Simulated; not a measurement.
# V_C (site 1) in SiC (P6_3mc), charge −1

How does the lattice of SiC (P6_3mc) respond to V_C (site 1) at charge −1, and which states lie at the filling edge? The model is a cell of 108 host atoms with 1 C taken out.

Program: an electronic-structure code. Level of theory: plane-wave PAW DFT, r2SCAN; relaxation and single points of a defect supercell at fixed charge in a uniform background. Results are calculated unless marked as measured.

### Step 1. Starting point

The cell holds 107 atoms: 54 Si and 53 C. Its edges and angles: a = 9.097 Å, b = 9.097 Å, c = 14.881 Å, α = 90.0°, β = 90.0°, γ = 120.0°. It derives from SiC (space group P6_3mc). Nearest the centre at fractional (0.556, 0.444, 0.542): Si88 at 1.86 Å, Si53 at 1.86 Å, Si100 at 1.86 Å, Si51 at 1.86 Å, C47 at 3.03 Å, C94 at 3.03 Å, C11 at 3.03 Å, C106 at 3.03 Å. The cell carries charge −1.

Screening for the image-charge correction: ε∞ = (7.09, 7.09, 7.35), ε0 = (10.43, 10.43, 10.95), computed on the host (DFPT, PBEsol, on the r2SCAN cell), and a cell off the functional's own equilibrium shifts the ionic part.

The relaxed host is scaled by −1.5 % along all axes; the dielectric constants are those of the unstrained host.

The cell's shortest repeat is 9.1 Å.

The total moment is held at 1 μB.

### Step 2. Relaxation, r2SCAN

Each atom starts 0.05 Å or so off its site in a random direction: a symmetric start keeps its symmetry, and would miss off-centre moves and Jahn–Teller distortions. Forces are taken at one point at (¼, ¼, ¼). The cell holds 1 electron more than the neutral one, with a uniform background that keeps it neutral on the whole. The electron count is odd, so at least one spin is unpaired; this run locks the moment at 1 μB.

qm1_M1.relax/input.yaml reads:

```yaml
crystal:
  lattice:
    - [3.032485, 0.0, 0.0]
    - [-1.5162425, 2.62620905, 0.0]
    - [0.0, 0.0, 14.88124644]
  atoms:
    - { symbol: Si, position: [0.33333333, 0.66666667, 0.8329854] }
    - { symbol: Si, position: [0.66666667, 0.33333333, 0.3329854] }
    - { symbol: Si, position: [0.66666667, 0.33333333, 0.66650102] }
    - { symbol: Si, position: [0.33333333, 0.66666667, 0.16650102] }
    - { symbol: Si, position: [0.0, 0.0, 0.49972248] }
    - { symbol: Si, position: [0.0, 0.0, 0.99972248] }
    - { symbol: C, position: [0.0, 0.0, 0.87436694] }
    - { symbol: C, position: [0.0, 0.0, 0.37436694] }
    - { symbol: C, position: [0.33333333, 0.66666667, 0.70799668] }
    - { symbol: C, position: [0.66666667, 0.33333333, 0.20799668] }
    - { symbol: C, position: [0.66666667, 0.33333333, 0.54152848] }
    - { symbol: C, position: [0.33333333, 0.66666667, 0.04152848] }
  supercell: [3, 3, 1]
  defects: [{ vacancy: 58 }]
total_charge: -1
basis:
  ecutwfc: 500
  xc_grid: 2
hamiltonian:
  xc: r2scan
  pseudopotentials: { kind: paw, paw: { folder: soft_1 } }
kpoints:
  mp_grid: { grid: [1, 1, 1], shift: [0.25, 0.25, 0.25] }
magnetization:
  spin_polarized: true
  initial_magnetization: 1
  spin_locking: { lock_magnetization: hard }
scf:
  occupations: { method: fixed }
  max_iter: 80
output:
  forces: true
  charged_corrections:
    epsilon: [7.09, 7.09, 7.35]
    static_epsilon: [10.43, 10.43, 10.95]
relax:
  f_tol: 0.02
  max_steps: 80
  random_displacement: { amplitude: 0.05, seed: 2494 }
checkpoint:
  write: "../qm1_M1.relax.run"
  compress: false
  write_wavefunctions: true
  write_every: 100000
```

Launch:

```console
$ dft run input.yaml --threads 4 --pin off --max-ram 15073MiB --backend cpu --events-out ev --progress --plain --runs-dir out
```

Numbers of over 12 decimals in the logs are rounded to 6 here.

Output:

```text
[... repeated set-up lines and file paths are left out, and long positions are rounded to six places ...]
Warning: This run holds its total moment fixed (magnetization.spin_locking.lock_magnetization: hard) and mixes its density by anderson or broyden (scf.mixing.algorithm, typed or taken by auto). [...]
Engine: dft, aarch64-unknown-linux-gnu
Pseudopotentials: kind: paw
Pseudopotential: Si, paw, valence charge 4, recommended cutoff 500 eV (meta_gga), soft_1/Si.paw
Pseudopotential: C, paw, valence charge 4, recommended cutoff 500 eV (meta_gga), soft_1/C.paw
Functional definition: r2SCAN
  parameter k0 = 0.174
  parameter k1 = 0.065
  parameter a1 = 4.9479
  exchange = r2scan_x(k0 = k0, k1 = k1, a1 = a1)
  correlation = r2scan_c
Crystal: 107 atoms, lattice volume = 1066.620 Å³
Basis set: ecut = 500 eV, 27187 PW (Γ), exchange–correlation on 144×144×240 points (8 copies of the dense FFT grid, shifted against one another)
Bands: 322, of which v1, the nominal top of the filled ones, is band 215 counted from 1 (214 counted from 0)
Symmetry: 1 space group operations
k-points: 1
Non-local potential: Si, projectors of the file, l = 0: 2, l = 1: 2, l = 2: 1
Non-local potential: C, projectors of the file, l = 0: 2, l = 1: 2, l = 2: 1
PAW form: soft (Blöchl's): semilocal exchange-correlation on the pseudo side does not see the compensation charge
PAW frozen core: Si, regenerated for the run's functional (the file was generated under x = pbe(κ = 0.804, μ = 0.219515), c = pbe(β = 0.066725))
PAW frozen core: C, regenerated for the run's functional (the file was generated under x = pbe(κ = 0.804, μ = 0.219515), c = pbe(β = 0.066725))
PAW one-centre angular grid: Si, 302 points (default); XC on 160 Gauss nodes
PAW one-centre angular grid: C, 302 points (default); XC on 219 of its mesh's 2255 points in the sphere
Initial density: superposition of atomic densities (chi_scale 0.1, normalization cell)
Starting moments: Σ|m| = 1 μB on 107 of 107 sites
Initial wavefunctions: pseudopotential atomic-orbital guess
Functional: x = r2scan, c = r2scan; τ floored in thin density (d = 2e-4 eV/Å³)
SCF iter   1: F=—  HF=-47936.553175 eV  |F-HF|=—  |Δ(HF+E_count)|=         —  Δρ=7.54e-2 (↑7.49e-2 ↓7.54e-2)  dr2=2.93e2  dr2_τ=8.06e0  dr2_m=3.22e-2  M=1.000 μB ∫|m|=1.002 μB  β_m=1.20  ethr=3.10e-3  ⟨swp⟩=5.0  Hψ=2206  notcnv=0  defer=208
preconditioner: auto → Resta (q_TF=auto, 2.344 Å⁻¹)  ε∞=3.8  [insulator: Δε(μ)=0.115 eV  Ē_g=14.092 eV  n_scr=244 (ndim 8)  ℏωp=23.5 eV  f_vac=0.000  ε∞_Penn≈3.8]
spin=Collinear: Resta preconditioning applied to the charge; magnetization (m = ρ↑ − ρ↓) channel mixes plain (no charge-response kernel on spin).
SCF iter   2: F=—  HF=-47879.191415 eV  |F-HF|=—  |Δ(HF+E_count)|=    5.74e1  Δρ=4.38e-2 (↑4.38e-2 ↓4.38e-2)  dr2=9.63e1  dr2_τ=4.03e-1  dr2_m=3.41e-3  M=1.000 μB ∫|m|=1.178 μB  β_m=1.20  ethr=3.10e-3  ⟨swp⟩=3.0  Hψ=1106  notcnv=0  defer=209  κ⁻¹=1.0e0(r=1)
SCF iter   3: F=—  HF=-47860.485322 eV  |F-HF|=—  |Δ(HF+E_count)|=    1.87e1  Δρ=1.61e-2 (↑1.61e-2 ↓1.61e-2)  dr2=7.80e0  dr2_τ=3.58e-2  dr2_m=2.01e-3  M=1.000 μB ∫|m|=1.471 μB  β_m=1.20  ethr=3.10e-3  ⟨swp⟩=3.0  Hψ=1105  notcnv=0  defer=208  κ⁻¹=6.4e-2(r=2)
SCF iter   4: F=—  HF=-47861.271539 eV  |F-HF|=—  |Δ(HF+E_count)|=   7.86e-1  Δρ=1.06e-2 (↑1.06e-2 ↓1.06e-2)  dr2=2.70e0  dr2_τ=1.51e-2  dr2_m=4.11e-3  M=1.000 μB ∫|m|=1.748 μB  β_m=1.20  ethr=1.82e-3  ⟨swp⟩=3.0  Hψ=999  notcnv=0  defer=211  κ⁻¹=3.4e-3(r=3)
SCF iter   5: F=—  HF=-47861.810496 eV  |F-HF|=—  |Δ(HF+E_count)|=   5.39e-1  Δρ=1.67e-3 (↑1.67e-3 ↓1.56e-3)  dr2=1.23e-1  dr2_τ=9.04e-4  dr2_m=1.40e-3  M=1.000 μB ∫|m|=2.336 μB  β_m=1.20  ethr=6.30e-4  ⟨swp⟩=3.0  Hψ=769  notcnv=0  defer=210  κ⁻¹=1.5e-4(r=4)
SCF iter   6: F=—  HF=-47861.818863 eV  |F-HF|=—  |Δ(HF+E_count)|=   8.37e-3  Δρ=8.51e-4 (↑8.51e-4 ↓7.50e-4)  dr2=2.50e-2  dr2_τ=1.46e-4  dr2_m=4.39e-4  M=1.000 μB ∫|m|=2.261 μB  β_m=1.20  ethr=2.87e-5  ⟨swp⟩=3.0  Hψ=774  notcnv=0  defer=211  κ⁻¹=1.1e-4(r=5)
SCF iter   7: F=—  HF=-47861.827457 eV  |F-HF|=—  |Δ(HF+E_count)|=   8.59e-3  Δρ=5.09e-4 (↑5.01e-4 ↓5.09e-4)  dr2=7.51e-3  dr2_τ=3.46e-5  dr2_m=4.53e-4  M=1.000 μB ∫|m|=2.224 μB  β_m=1.20  ethr=5.82e-6  ⟨swp⟩=3.0  Hψ=773  notcnv=0  defer=211  κ⁻¹=1.4e-5(r=6)
SCF iter   8: F=—  HF=-47861.837401 eV  |F-HF|=—  |Δ(HF+E_count)|=   9.94e-3  Δρ=3.77e-4 (↑3.36e-4 ↓3.77e-4)  dr2=3.00e-3  dr2_τ=1.75e-5  dr2_m=5.13e-4  M=1.000 μB ∫|m|=2.207 μB  β_m=1.20  ethr=1.75e-6  ⟨swp⟩=3.5  Hψ=1089  notcnv=0  defer=211  κ⁻¹=4.7e-6(r=7)
SCF iter   9: F=—  HF=-47861.848531 eV  |F-HF|=—  |Δ(HF+E_count)|=   1.11e-2  Δρ=3.21e-4 (↑3.10e-4 ↓3.21e-4)  dr2=2.07e-3  dr2_τ=1.09e-5  dr2_m=5.49e-4  M=1.000 μB ∫|m|=2.202 μB  β_m=1.20  ethr=6.99e-7  ⟨swp⟩=4.0  Hψ=1199  notcnv=0  defer=211  κ⁻¹=1.2e-6(r=8)
SCF iter  10: F=—  HF=-47861.858006 eV  |F-HF|=—  |Δ(HF+E_count)|=   9.48e-3  Δρ=2.93e-4 (↑2.93e-4 ↓2.91e-4)  dr2=2.13e-3  dr2_τ=1.00e-5  dr2_m=4.75e-4  M=1.000 μB ∫|m|=2.193 μB  β_m=1.20  ethr=4.83e-7  ⟨swp⟩=4.0  Hψ=1201  notcnv=0  defer=211  κ⁻¹=7.6e-7(r=8)
SCF iter  11: F=—  HF=-47861.861485 eV  |F-HF|=—  |Δ(HF+E_count)|=   3.48e-3  Δρ=2.82e-4 (↑2.82e-4 ↓2.76e-4)  dr2=2.03e-3  dr2_τ=7.49e-6  dr2_m=4.24e-4  M=1.000 μB ∫|m|=2.186 μB  β_m=1.20  ethr=4.83e-7  ⟨swp⟩=3.0  Hψ=983  notcnv=0  defer=211  κ⁻¹=1.2e-6(r=8)
SCF iter  12: F=—  HF=-47861.874752 eV  |F-HF|=—  |Δ(HF+E_count)|=   1.33e-2  Δρ=2.63e-4 (↑2.63e-4 ↓1.65e-4)  dr2=2.18e-3  dr2_τ=6.36e-6  dr2_m=1.33e-4  M=1.000 μB ∫|m|=2.179 μB  β_m=1.20  ethr=4.73e-7  ⟨swp⟩=5.0  Hψ=1225  notcnv=0  defer=211  κ⁻¹=1.9e-6(r=8)
SCF iter  13: F=—  HF=-47861.875347 eV  |F-HF|=—  |Δ(HF+E_count)|=   5.95e-4  Δρ=1.57e-4 (↑1.57e-4 ↓1.44e-4)  dr2=8.46e-4  dr2_τ=2.22e-6  dr2_m=1.07e-4  M=1.000 μB ∫|m|=2.149 μB  β_m=1.20  ethr=4.73e-7  ⟨swp⟩=3.0  Hψ=985  notcnv=0  defer=211  κ⁻¹=4.8e-5(r=8)
SCF iter  14: F=—  HF=-47861.877780 eV  |F-HF|=—  |Δ(HF+E_count)|=   2.43e-3  Δρ=8.03e-5 (↑8.03e-5 ↓7.13e-5)  dr2=2.83e-4  dr2_τ=7.98e-7  dr2_m=3.77e-6  M=1.000 μB ∫|m|=2.152 μB  β_m=1.20  ethr=1.97e-7  ⟨swp⟩=5.0  Hψ=1214  notcnv=0  defer=211  κ⁻¹=2.0e-4(r=8)
SCF iter  15: F=—  HF=-47861.877818 eV  |F-HF|=—  |Δ(HF+E_count)|=   3.86e-5  Δρ=5.37e-5 (↑4.74e-5 ↓5.37e-5)  dr2=1.32e-4  dr2_τ=2.28e-7  dr2_m=6.52e-6  M=1.000 μB ∫|m|=2.159 μB  β_m=1.20  ethr=6.60e-8  ⟨swp⟩=3.0  Hψ=964  notcnv=0  defer=211  κ⁻¹=8.0e-4(r=8)
SCF iter  16: F=—  HF=-47861.877631 eV  |F-HF|=—  |Δ(HF+E_count)|=   1.88e-4  Δρ=7.85e-5 (↑6.57e-5 ↓7.85e-5)  dr2=3.61e-4  dr2_τ=7.04e-7  dr2_m=1.77e-5  M=1.000 μB ∫|m|=2.142 μB  β_m=1.20  ethr=3.07e-8  ⟨swp⟩=4.0  Hψ=1200  notcnv=0  defer=211  κ⁻¹=8.9e-4(r=8)
[...]
SCF iter   2: F=—  HF=-47866.121224 eV  |F-HF|=—  |Δ(HF+E_count)|=   3.93e-6  Δρ=5.21e-5 (↑5.21e-5 ↓5.12e-5)  dr2=1.16e-4  dr2_τ=1.12e-7  dr2_m=6.94e-8  M=1.000 μB ∫|m|=1.227 μB  β_m=1.20  ethr=5.54e-8  ⟨swp⟩=2.5  Hψ=870  notcnv=0  defer=211  κ⁻¹=1.0e0(r=1)
SCF iter   3: F=—  HF=-47866.121158 eV  |F-HF|=—  |Δ(HF+E_count)|=   6.55e-5  Δρ=2.40e-5 (↑2.40e-5 ↓2.37e-5)  dr2=2.20e-5  dr2_τ=4.19e-8  dr2_m=8.69e-9  M=1.000 μB ∫|m|=1.226 μB  β_m=1.20  ethr=2.70e-8  ⟨swp⟩=2.0  Hψ=765  notcnv=0  defer=202  κ⁻¹=2.3e-1(r=2)
SCF iter   4: F=—  HF=-47866.120951 eV  |F-HF|=—  |Δ(HF+E_count)|=   2.08e-4  Δρ=8.94e-6 (↑8.69e-6 ↓8.94e-6)  dr2=3.21e-6  dr2_τ=8.05e-9  dr2_m=9.69e-9  M=1.000 μB ∫|m|=1.226 μB  β_m=1.20  ethr=5.13e-9  ⟨swp⟩=2.0  Hψ=771  notcnv=0  defer=202  κ⁻¹=9.3e-3(r=3)
SCF iter   5: F=—  HF=-47866.120951 eV  |F-HF|=—  |Δ(HF+E_count)|=   4.93e-7  Δρ=3.29e-6 (↑3.23e-6 ↓3.29e-6)  dr2=3.16e-7  dr2_τ=1.52e-9  dr2_m=1.66e-9  M=1.000 μB ∫|m|=1.226 μB  β_m=1.20  ethr=7.48e-10  ⟨swp⟩=2.5  Hψ=826  notcnv=0  defer=202  κ⁻¹=4.4e-4(r=4)
SCF iter   6: F=—  HF=-47866.120951 eV  |F-HF|=—  |Δ(HF+E_count)|=   7.12e-8  Δρ=1.63e-6 (↑1.62e-6 ↓1.63e-6)  dr2=7.70e-8  dr2_τ=3.57e-10  dr2_m=6.14e-10  M=1.000 μB ∫|m|=1.226 μB  β_m=1.20  ethr=2.33e-11  ⟨swp⟩=5.0  Hψ=1833  notcnv=0  κ⁻¹=2.4e-4(r=5)
SCF iter   7: F=-47866.120951 eV  HF=-47866.120951 eV  |F-HF|=2.99e-9  |Δ(HF+E_count)|=   2.66e-8  Δρ=4.83e-7 (↑4.52e-7 ↓4.83e-7)  dr2=6.49e-9  dr2_τ=2.96e-11  dr2_m=3.44e-10  M=1.000 μB ∫|m|=1.226 μB  ethr=1.80e-11  ⟨swp⟩=4.0  Hψ=1407  notcnv=0
SCF 15 converged in 7 iterations: F = -47866.120951 eV  dr2 = 6.49e-9
relax step  15: F+E_penalty+E_count = -47866.12095136 eV  Δ(F+E_penalty+E_count) = -2.991e-4 eV  max|allowed force component| = 9.261e-3 eV/Å  Δτ_max = 0.0029 Å  (7 SCF iters, accepted)
NSCF: frozen V_eff on 1 k-points
the band table was solved once a step of the walk had ended and its energy, with any forces and stress, was formed, with the checks that follow a solve (3340 applications of the Hamiltonian). They found nothing against the state; [...]
iter 1 solved again at ethr=1.52e-12 eV; its pass at ethr=3.10e-3 eV (dr2=6.53e-9 eV) is discarded
SCF iter   1: F=—  HF=-47866.120951 eV  |F-HF|=—  |Δ(HF+E_count)|=         —  Δρ=4.83e-7 (↑4.52e-7 ↓4.83e-7)  dr2=6.52e-9  dr2_τ=2.96e-11  dr2_m=3.43e-10  M=1.000 μB ∫|m|=1.226 μB  β_m=1.20  ethr=1.52e-12  ⟨swp⟩=3.0  Hψ=2289  notcnv=0
SCF iter   2: F=-47866.120951 eV  HF=-47866.120951 eV  |F-HF|=1.56e-9  |Δ(HF+E_count)|=   3.45e-9  Δρ=3.25e-7 (↑3.18e-7 ↓3.25e-7)  dr2=3.32e-9  dr2_τ=1.47e-11  dr2_m=5.36e-11  M=1.000 μB ∫|m|=1.226 μB  ethr=1.52e-12  ⟨swp⟩=3.0  Hψ=1402  notcnv=0
SCF 16 converged in 2 iterations: F = -47866.120951 eV  dr2 = 3.32e-9
NSCF: frozen V_eff on 1 k-points
the band table was solved once a step of the walk had ended and its energy, with any forces and stress, was formed, with the checks that follow a solve (2083 applications of the Hamiltonian). They found nothing against the state; [...]
SCF converged after 2 iterations
Stability not checked: this state was not tested for a lower state beside it, because the mixer in use, unlike msr1, does not test its closes by its own steps (another_mixer; see scf.mixing.algorithm and scf.lower_state_search)
Magnetization: 1.0000 μB (215.0000 up, 214.0000 down)
Absolute magnetization: 1.2319 μB (∫|ρ↑−ρ↓|, with the PAW one-centre terms)
Spin contamination: 0.0145 ħ² per cell (⟨S²⟩ above its minimum at these occupations)
Per-site moments (μB) at R_I (Å): [(8.546107038607292e-5, 0.764817), (0.000303792, 0.757065), (-0.000105251, 0.762588), [... 104 left out ...]
Free energy (F): -47866.120951 eV
Harris-Foulkes:  -47866.120951 eV  (|F-HF|=1.56e-9)
Internal energy: -47866.120951 eV  (E = F + TS)
E sigma→0 (E₀):  -47866.120951 eV
Fermi energy:    11.369203 (↑ 11.369203, ↓ 11.280472) eV
--- Per-component energies (eV) ---
  E_band       = 1540.077585
  E_kinetic    = 7258.547043
  E_local      = -4982.221772  (includes V_loc(G=0)·N_el)
  E_nonlocal   = 2386.205979
  E_hartree    = 1729.481282
  E_xc         = -5482.547963
  E_vxc        = -6369.201934  (∫ρ·V_xc dr)
  E_paw        = -33383.213599  (= ΣΔE_a)
  E_vpaw       = -507.799498  (= ΣTr[D̂ρ^β])
  E_aug_tail   = 0.000770  (compensation charges beyond the density's cutoff)
  E_vtau       = 295.584403  (kinetic-family band-sum trace: ∫τ·v_τ [+ j·A + Jᵃ·Aᵃ] dr)
  E_ewald      = -15386.932287
  E_core_change = -5.440403  (= ΣΔE_core)
  E_smearing   = -0.000000  (= −TS)
  E_closure    = 0.000000  (closes the sum)
  E_deformation_potential = -18.805309  (in the stress; not in F)
  Σ components = -47866.120951   (vs F -47866.120951, Δ=0.00e0)
--- Forces (eV/Å), atoms counted from 1 ---
  atom   1  Si    -0.00049746    -0.00087434    -0.00052128
  atom   2  Si     0.00063116    -0.00009999    -0.00303087
  [... 8 atoms left out ...]
  atom  11  C     -0.00290310     0.00029704     0.00058867
  [... 11 atoms left out ...]
  atom  23  C      0.00176881     0.00444131     0.00371191
  [... 23 atoms left out ...]
  atom  47  C     -0.00022690     0.00668497     0.00124840
  [... 3 atoms left out ...]
  atom  51  Si    -0.00388125     0.00211383     0.00722042
  [... 1 atom left out ...]
  atom  53  Si     0.00927498    -0.00267899    -0.00537390
  [... 16 atoms left out ...]
  atom  70  C      0.00186026     0.00059202    -0.00028164
  [... 17 atoms left out ...]
  atom  88  Si    -0.00469860    -0.00277773    -0.00833381
  [... 5 atoms left out ...]
  atom  94  C     -0.00171410     0.00007705     0.00196964
  [... 5 atoms left out ...]
  atom 100  Si    -0.00213221    -0.00183330    -0.00093385
  [... 5 atoms left out ...]
  atom 106  C      0.00146284    -0.00141009     0.00239275
  [... 1 atom left out ...]
  max |Σ_I F_I| component: 2.91e-2 eV/Å
--- Charged-cell corrections in eV (Makov–Payne, q = -1.000 e, ε = [10.430, 10.430, 10.950]) ---
  F (periodic)     = -47866.120951  (uncorrected; the corrections below are reported, never added to it)
  E_corr1          = +0.169059  (monopole, q²α_M/2ε̄L, of the cell on which ε is isotropic)
  F Makov-Payne    = -47865.951893  (F + E_corr1; no measured alignment; for a localised charge, not one spread in a band: unchecked)
  no potential alignment in this run, which stands beside a crystal: run the host's input off dft write-host-input, and read the two finished runs by dft place-levels (neither reads a slab, a wire or a sheet, whose cell leaves a vacuum)
--- Band table (eV) ---
  k-point 0 ↑: bands = ["-6.3045", "-5.9557", "-5.7996", "-5.7901", [... 314 left out ...] "18.9214", "18.9491", "18.9916", "19.0168"]
  k-point 0 ↓: bands = ["-6.2998", "-5.9465", "-5.7969", "-5.7833", [... 314 left out ...] "18.9342", "18.9600", "19.0002", "19.0308"]
--- Relaxed structure (15 steps of the walk, 13 accepted, 0 SCFs on fresh bases) ---
  F+E_penalty+E_count = -47866.12095136 eV   max|allowed force component| = 9.261e-3 eV/Å
  atoms:
    - { symbol: Si, position: [0.112419, 0.221543, 0.832102] }
    - { symbol: Si, position: [0.217898, 0.109836, 0.331976] }
    [... 8 atoms left out ...]
    - { symbol: C, position: [0.215242, 0.103748, 0.540980] }
    [... 11 atoms left out ...]
    - { symbol: C, position: [0.227303, 0.440813, 0.539780] }
    [... 23 atoms left out ...]
    - { symbol: C, position: [0.551518, 0.113912, 0.541974] }
    [... 3 atoms left out ...]
    - { symbol: Si, position: [0.569217, 0.447858, 0.661593] }
    [... 1 atom left out ...]
    - { symbol: Si, position: [0.341918, 0.322029, 0.495277] }
    [... 16 atoms left out ...]
    - { symbol: C, position: [0.556433, 0.777023, 0.540887] }
    [... 17 atoms left out ...]
    - { symbol: Si, position: [0.631394, 0.348093, 0.506770] }
    [... 5 atoms left out ...]
    - { symbol: C, position: [0.879016, 0.444385, 0.541834] }
    [... 5 atoms left out ...]
    - { symbol: Si, position: [0.671157, 0.661455, 0.502803] }
    [... 5 atoms left out ...]
    - { symbol: C, position: [0.893352, 0.782932, 0.542044] }
    [... 1 atom left out ...]
```

Elapsed: 17 min, on 4 threads of Arm Neoverse V2, shared host; peak memory 5.1 GiB; 67 min of CPU time.

The steps of the relaxation:

```
step  energy less that of the first step (eV)  largest force component (eV/Å)
   1                                   0.0000                          2.5448
   2                                  -3.0366                          1.3688
   3                                  -4.0775                          0.2646
   4                                  -4.1031                          0.1618
   5                                  -4.1229                          0.2224
   6                                  -4.1457                          0.3246
   7                                  -4.1819                          0.7472
   8                                  -4.1818                          0.4781
   9                                  -4.1819                          0.7460
  10                                  -4.1821                          0.4778
  11                                  -4.2133                          0.4492
  12                                  -4.2396                          0.1780
  13                                  -4.0983                          0.5024
  14                                  -4.2428                          0.0412
  15                                  -4.2431                          0.0093
```

Relaxation steps 8, 13 were tried and not accepted.

The atoms that moved most (Å, from the sites as typed, ahead of the random displacement, the mean shift of all atoms taken out):

```
 atom      dx      dy      dz  length
 Si88  -0.383   0.117   0.107   0.414
 Si53   0.135  -0.089  -0.064   0.173
 Si51   0.114   0.027  -0.071   0.137
Si100   0.070  -0.041   0.048   0.094
  C91  -0.075   0.030   0.044   0.092
  C94  -0.085   0.000   0.006   0.085
  C56  -0.051  -0.016  -0.059   0.080
  C92   0.061   0.027   0.040   0.078
```

The largest force component ends at 0.0093 eV/Å, within the tolerance of 0.02 eV/Å. The energy fell by 4.24 eV, counted from the randomly displaced start.

The atoms nearest to the centre after the run:

```
 atom  distance (Å)
 Si88         1.455
 Si51         1.790
Si100         1.805
 Si53         1.824
  C94         2.943
  C91         2.959
  C57         2.969
  C23         2.970
  C47         2.989
  C70         3.022
  C45         3.024
```

Among the atoms that came to bonding distance: Si53–Si88 2.53 Å (from 3.03).

(Continued in part 2 of 2.)

[Logs are printed without paths, hosts, clocks, repeated set-up lines and the standing remarks that a program may print on its own settings, such as how far it seeks lower states.]

[Hosts, paths, dates, database ids (printed as entryN), source tags and the programs' standing remarks are cut or masked in the printed files.]

[A defect's name tells the site on which it was built; relaxed atoms can leave that site.]

[For some hosts the program warned that the k-mesh of the response run may be too coarse for force constants and the static dielectric constant; such warnings are not shown here.]
